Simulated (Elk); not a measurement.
# Collinear magnetic orders of GdCoC2 with Elk

Wanted: the moments of GdCoC2 and the energy of each order that was tried.

Calculated with Elk 11.2.3 (patched build); PBE with U = 6.00 eV on Gd f; all-electron APW+lo, Dirac cores, scalar-relativistic bands.

Most raw output is cut from this account.

## Step 1: Starting point

The structure is orthorhombic, space group Amm2 (No. 38). The conventional cell has a = 3.643 Å, b = 4.484 Å, c = 6.004 Å, α = 90.00°, β = 90.00°, γ = 90.00°. Gd has 8 C at 2.66 to 2.68 Å and 6 Co at 2.94 to 2.97 Å nearest. Nearest to Co lie 4 C at 1.93 to 1.97 Å and 6 Gd at 2.94 to 2.97 Å. Nearest to C lie 1 C at 1.37 Å and 2 Co at 1.93 to 1.97 Å and 4 Gd at 2.66 to 2.68 Å. Farther neighbours are not listed.

The cell comes from a database of computed structures and need not be the stable phase.

## Step 2: Run 1 (ferro ++)

Parallel moments need no larger cell; this start tests for a ferromagnetic state only. A Hubbard U of customary size acts on the open shell; it was not fitted to this crystal.

Moments are seeded by fields in the spheres (the last three columns under atoms), set against the wanted direction and reduced each loop.

Input file elk.in:

```
tasks
  0

xctype
  20

rgkmax
  7.0

nempty
  8

swidth
  0.001837

reducebf
  0.6

epsengy
  1e-05

maxscl
  100

lmaxi
  3

lmaxo
  10

lmaxapw
  10

spinpol
  .true.

sppath
  './'

avec
  6.88425825024 0.00000000000 0.00000000000
  0.00000000000 4.23656085109 5.67286341541
  0.00000000000 -4.23656085109 5.67286341541

atoms
  3
  'Gd.in'
  1
  0.0000000000 0.0038847200 0.0038847200   0.000000 0.000000 -0.500000
  'Co.in'
  1
  0.5000000000 0.3882841200 0.3882841200   0.000000 0.000000 -0.200000
  'C.in'
  2
  0.5000000000 0.8496853800 0.5431332200   0.000000 0.000000 0.000000
  0.5000000000 0.5431332200 0.8496853800   0.000000 0.000000 0.000000

ngridk
  8 8 8

dft+u
  1 1
  1 3 0.220496 0.000000
```

Run with:

```bash
$ OMP_NUM_THREADS=16 elk
```

Wall time 16 min (16 threads of Arm Neoverse V1, shared host); peak memory 2.2 GiB.

Spin moment in the muffin-tin sphere by atom:

```
atom  spin moment in the muffin-tin sphere (μB)
 Gd1                                       7.09
 Co2                                      -0.13
  C3                                      -0.01
  C4                                      -0.01
```

Read from the output:

```yaml
density_of_states_at_the_fermi_level: 1.522 states/eV/cell
moment_between_the_spheres: 0.09828 μB
magnetization: 7.034 μB
final_state: ferromagnetic
```

The moments seeded on 1 Co atom fell under 0.15 μB.

After 27 cycles the largest moment stands at 7.09 μB.

## Step 3: Run 2 (antiferro q=(1/2,0,0) +-+-)

An opposed order shows whether the pairs that it reverses prefer unlike signs.

This order needs a doubled cell of 8 atoms. Its mesh is chosen so that both cells sample the same points.

Input file elk.in:

```
tasks
  0

xctype
  20

rgkmax
  7.0

nempty
  8

swidth
  0.001837

reducebf
  0.6

epsengy
  1e-05

maxscl
  100

lmaxi
  3

lmaxo
  10

lmaxapw
  10

spinpol
  .true.

sppath
  './'

avec
  13.76851650049 0.00000000000 0.00000000000
  0.00000000000 4.23656085109 5.67286341541
  0.00000000000 -4.23656085109 5.67286341541

atoms
  3
  'Gd.in'
  2
  0.0000000000 0.0038847200 0.0038847200   0.000000 0.000000 -0.500000
  0.5000000000 0.0038847200 0.0038847200   0.000000 0.000000 0.500000
  'Co.in'
  2
  0.2500000000 0.3882841200 0.3882841200   0.000000 0.000000 -0.200000
  0.7500000000 0.3882841200 0.3882841200   0.000000 0.000000 0.200000
  'C.in'
  4
  0.2500000000 0.8496853800 0.5431332200   0.000000 0.000000 0.000000
  0.7500000000 0.8496853800 0.5431332200   0.000000 0.000000 0.000000
  0.2500000000 0.5431332200 0.8496853800   0.000000 0.000000 0.000000
  0.7500000000 0.5431332200 0.8496853800   0.000000 0.000000 0.000000

ngridk
  4 8 8

dft+u
  1 1
  1 3 0.220496 0.000000
```

Run with:

```bash
$ OMP_NUM_THREADS=16 elk
```

Wall time 52 min (16 threads); peak memory 3.7 GiB; 12 h of CPU time.

Spin moment in the muffin-tin sphere by atom:

```
atom  spin moment in the muffin-tin sphere (μB)
 Gd1                                       7.07
 Gd2                                      -7.07
 Co3                                       0.00
 Co4                                       0.00
  C5                                       0.00
  C6                                       0.00
  C7                                       0.00
  C8                                       0.00
```

Read from the output:

| Property | Result |
| --- | --- |
| density of states at the Fermi level | 3.138 states/eV/cell |
| moment between the spheres | 0 μB |
| magnetization | 0 μB |
| final state | antiferromagnetic |

The moments seeded on 2 Co atoms fell under 0.15 μB.

It lies 2.39 meV a seeded atom over the first start, and its largest moment is 7.07 μB against 7.09 μB.

## Step 4: Order 3, typed as no spin polarisation

This run holds no moments, which gives a state to set the others against.

Input file elk.in:

```
tasks
  0

xctype
  20

rgkmax
  7.0

nempty
  8

swidth
  0.001837

epsengy
  1e-05

maxscl
  100

lmaxi
  3

lmaxo
  10

lmaxapw
  10

sppath
  './'

avec
  6.88425825024 0.00000000000 0.00000000000
  0.00000000000 4.23656085109 5.67286341541
  0.00000000000 -4.23656085109 5.67286341541

atoms
  3
  'Gd.in'
  1
  0.0000000000 0.0038847200 0.0038847200   0.000000 0.000000 0.000000
  'Co.in'
  1
  0.5000000000 0.3882841200 0.3882841200   0.000000 0.000000 0.000000
  'C.in'
  2
  0.5000000000 0.8496853800 0.5431332200   0.000000 0.000000 0.000000
  0.5000000000 0.5431332200 0.8496853800   0.000000 0.000000 0.000000

ngridk
  8 8 8

dft+u
  1 1
  1 3 0.220496 0.000000
```

Run with:

```bash
$ OMP_NUM_THREADS=16 elk
```

The job ended after 13 min (16 threads; peak memory 1.6 GiB).

The run stopped without converging, so none of its numbers is a property of the system.

The energy still jumps by eV from cycle to cycle: the cycles are not settling, and other mixing or another start is needed.

After 100 loops the RMS change of the potential stands at 4e-01 Ha, and it does not fall steadily.

## Step 5: The states side by side

These are free energies at a smearing of 0.05 eV, so its entropy term is in the differences. They are divided by the number of seeded atoms, so that cells of unlike size compare. Wavevectors q in the names are fractions of the reciprocal vectors of the first run's cell.

Orders:

```
                     start        final state  typed order kept  energy over the lowest (meV a seeded atom)  largest sphere moment (μB)  net moment (μB a primitive cell)  DOS at the Fermi level (states/eV a primitive cell)  mesh matched  CPU time (s)
                  ferro ++      ferromagnetic                no                                           0                       7.091                             7.034                                                1.522           yes         11740
antiferro q=(1/2,0,0) +-+-  antiferromagnetic                no                                       2.389                       7.074                                 0                                                1.569           yes         42809
```

## Step 6: What came out

```yaml
lowest_state_found: ferromagnetic (typed ferro ++)
largest_site_moment: 7.09 μB
next_state: antiferromagnetic, 2.39 meV a seeded atom higher
```

What this shows: The lowest state found is ferromagnetic, reached from the start ferro ++, with moments up to 7.09 μB. The two lowest states lie so close that the mesh, the functional or spin–orbit coupling could swap them. The divisor counts seeded atoms that end without a moment (1 of 2 in the lowest run); counted by the atoms that keep one, the energies are 2 times larger. 1 start gave no converged result and is missing from the ranking; the run without spin is the one. Only 3 starts are shown; other collinear patterns, canted and longer-period orders are not. The f shell is half filled, so the spin-only picture is fair. A linearisation energy was not found in some loops, which can move the energies.

[Logs and program files are shortened in this print: banners, set-up blocks, solver, clock and traceback lines can be left out without a mark of their own.]

[Logs are printed without paths, hosts, clocks, repeated set-up lines and the standing remarks that a program may print on its own settings, such as how far it seeks lower states.]

[Hosts, paths, dates, database ids (printed as entryN), source tags and the programs' standing remarks are cut or masked in the printed files.]

[Where a cell is said to come from a database of computed structures, the database is the Materials Project.]
